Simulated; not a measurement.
# Screening in BaZrO3 (Pm-3m), part 2 of 2

How strongly does BaZrO3 (Pm-3m) screen? Routes: perturbation theory, a sum over states and the RPA step of G0W0.

Linear response on PBE, plane waves, PAW. Known limits of the many-body steps: not at the basis limit; no spin-orbit coupling; coarse k mesh.

So far. Step 2 (Response to a homogeneous field): One over ε∞ averages 0.21, somewhat under the quarter of exact exchange in PBE0. Step 3 (Independent-particle spectrum): The sum gives ε∞ = 4.99 without local fields.

## 3. Independent-particle spectrum (continued)

Level of this step: independent-particle optics on PBE, plane waves, PAW.

The loss function, xx=yy=zz has structure finer than the step of the table below, so its rows give means over 1 eV, whole bins alone (the curve runs from 0 to 25 eV). Peaks (eV: height): 13.1: 1.11, 24.0: 2.22.

Independent particles, no local fields, Gaussian width 0.2 eV. The loss function, xx=yy=zz by photon energy; means over each step:

```
photon energy (eV)  loss function, xx=yy=zz
                 2                        0
                 3                   4.9e-4
                 4                   0.0177
                 5                   0.0508
                 6                   0.0857
                 7                    0.166
                 8                    0.127
                 9                    0.156
                10                    0.175
                11                    0.305
                12                    0.657
                13                    0.900
                14                    0.506
                15                    0.212
                16                    0.194
                17                    0.224
                18                    0.257
                19                    0.265
                20                    0.573
                21                    0.575
                22                    0.774
                23                     1.36
                24                     1.93
```

## 4. RPA screening from the G0W0 run

G0W0 replaces the xc potential by the self-energy, built once from these orbitals. Only a window of levels is corrected, while the sums run over the empty bands that the input names.

This step: G0W0 on PBE, plane waves, PAW.

input.yaml reads:

```yaml
crystal:
  lattice:
    - [4.19134, 0.0, 0.0]
    - [0.0, 4.19134, 0.0]
    - [0.0, 0.0, 4.19134]
  atoms:
    - { symbol: Ba, position: [0.0, 0.0, 0.0] }
    - { symbol: Zr, position: [0.5, 0.5, 0.5] }
    - { symbol: O, position: [0.0, 0.5, 0.5] }
    - { symbol: O, position: [0.5, 0.0, 0.5] }
    - { symbol: O, position: [0.5, 0.5, 0.0] }
kpoints:
  mp_grid: { grid: [4, 4, 4] }
hamiltonian:
  xc: pbe
scf:
  occupations: { method: fixed }
gw:
  n_empty_bands: 472
  ecut_chi: 200.0
  qp_bands: [v2, c2]
  qp_kpoints: band_edges
  screening: { model: contour_deformation }
```

On the command line:

```sh
$ dft run input.yaml --threads 3 --pin off --max-ram 64512MiB --backend cuda --events-out ev --progress --plain --runs-dir out --devices 1 --max-vram 24GiB  # rebuilt from the run's record
```

Numbers of over 12 decimals in the logs are rounded to 6 here.

What it wrote:

```text
GPUs: using 1 of 1 available (devices: 1).
[...]
GPU FFT provider: cuFFT
GPU libraries: cuBLAS 13.8.2, cuFFT 12.4.0, cuSOLVER 12.3.4
Crystal: 5 atoms, lattice volume = 73.631 Å³
Basis set: ecut = 420 eV, 1419 PW (Γ)
Bands: 25, of which v1, the nominal top of the filled ones, is band 20 counted from 1 (19 counted from 0)
Symmetry: 48 space group operations
[...]
k-points: 10 of 64
[...]
1    22     14.2512   -11.1355    -4.9431   -16.9231  0.7939    15.1039    15.0957  root
[...]
9    19      9.8328   -25.4957     4.3108   -20.4220  0.7417     9.0616     9.0698  root
     9    20      9.8328   -25.4957     4.3108   -20.4220  0.7417     9.0616     9.0698  root
     9    21     15.9012    -7.5861    -4.4779   -12.6896  0.8267    16.5305    16.5269  root
     9    22     15.9012    -7.5861    -4.4779   -12.6896  0.8267    16.5305    16.5269  root
[key lines of the parts left out:]
SCF converged after 6 iterations
Free energy (F): -11844.660692 eV
Fermi energy:    9.832809 eV
```

Wall time 14 s (1 × NVIDIA H100 80GB HBM3 (shared by 3 runs) with 3 threads of AMD EPYC 7R13 (Zen 3), shared host); peak memory 1.6 GiB.

This step gave:

| Quantity | Value |
| --- | --- |
| bands summed | 492 |
| RPA ε∞ on this mesh (eigenvalues) | 4.734, 4.734, 4.734 |
| plane waves in the screening matrix | 461 |
| G0W0 gap on the mesh | 4.728 eV |
| k of the valence top | -0.5, -0.5, -0.5 |
| k of the conduction bottom | 0, 0, 0 |
| starting gap on the mesh | 3.234 eV |
| least direct G0W0 gap on the computed points | 4.978 eV |

The gap on the mesh goes from 3.23 eV to 4.73 eV, a correction of +1.49 eV. Between the two edge states, bare exchange in place of the xc potential would open the gap by 10.68 eV, and correlation takes back 9.19 eV.

Mean over the mesh in bins of 0.25 1/Å. Table of static inverse dielectric function, diagonal by length of q+G:

```
length of q+G (Å⁻¹)  static inverse dielectric function, diagonal
               0.37                                         0.248
               0.53                                         0.270
               0.78                                         0.323
               1.04                                         0.383
               1.26                                         0.437
               1.51                                         0.498
               1.75                                         0.552
               1.99                                         0.605
               2.25                                         0.657
               2.49                                         0.701
               2.74                                         0.742
               3.01                                         0.779
               3.26                                         0.808
               3.50                                         0.831
               3.76                                         0.852
               4.00                                         0.870
               4.25                                         0.887
               4.51                                         0.901
               4.75                                         0.913
               5.01                                         0.925
               5.26                                         0.936
               5.50                                         0.945
               5.75                                         0.953
               6.00                                         0.960
               6.25                                         0.966
               6.49                                         0.971
               6.74                                         0.976
               6.99                                         0.980
               7.18                                         0.983
```

## 5. The values together

Times are wall times on 1 × NVIDIA H100 80GB HBM3 (shared by 3 runs) with 3 threads of AMD EPYC 7R13 (Zen 3), shared host, good to a factor of about two.

```
                                          method                            mesh  ε∞, low  middle  high  mean  time
perturbation theory (local fields and xc kernel)  6×6×6 (response on 216 points)     4.86    4.86  4.86  4.86  20 s
               sum over states (no local fields)                           6×6×6     4.99    4.99  4.99  4.99  30 s
           RPA with local fields, on the GW mesh                           4×4×4     4.73    4.73  4.73  4.73  14 s
```

## 6. What came out

```
perturbation theory (local fields and xc kernel) : 4.86, 4.86, 4.86
sum over states (no local fields)                : 4.99, 4.99, 4.99
RPA with local fields, on the GW mesh            : 4.73, 4.73, 4.73
```

In words: Mean Born effective charge: Ba1 2.75, Zr2 6.10, O3 -2.95 e. Distinct peaks of the ε₂, xx=yy=zz stand at 6.3, 8.0, 9.4 and 19.0 eV; the one at 6.3 eV is strongest. Distinct peaks of the loss function, xx=yy=zz stand at 13.1 and 24.0 eV; the one at 24 eV is strongest. The sum without local fields gives 4.99 in the mean against 4.86 by perturbation theory; local fields lower ε∞ and the xc kernel gives part of it back, though the sum also carries the error of its own mesh. The RPA values on the 4×4×4 mesh average 0.97 times those of perturbation theory (means 4.73 and 4.86). Without the xc kernel RPA should lie a little lower, and the mean does, by little. PBE usually puts the gap too low, which tends to raise ε∞. Ions are clamped, so the lattice part of the static constant is not in these numbers.

[Paths, hosts, dates, memory and timing lines, banners, echoed tables and standing remarks are left out of the program output.]

[Logs are printed without paths, hosts, clocks, repeated set-up lines and the standing remarks that a program may print on its own settings, such as how far it seeks lower states.]

[Runs of the session that timed out or met a known fault of the program may be left out.]

[Cells called generated may have been cut or substituted from an entry of the Crystallography Open Database or the Materials Project.]

[Hosts, paths, dates, database ids (printed as entryN), source tags and the programs' standing remarks are cut or masked in the printed files.]
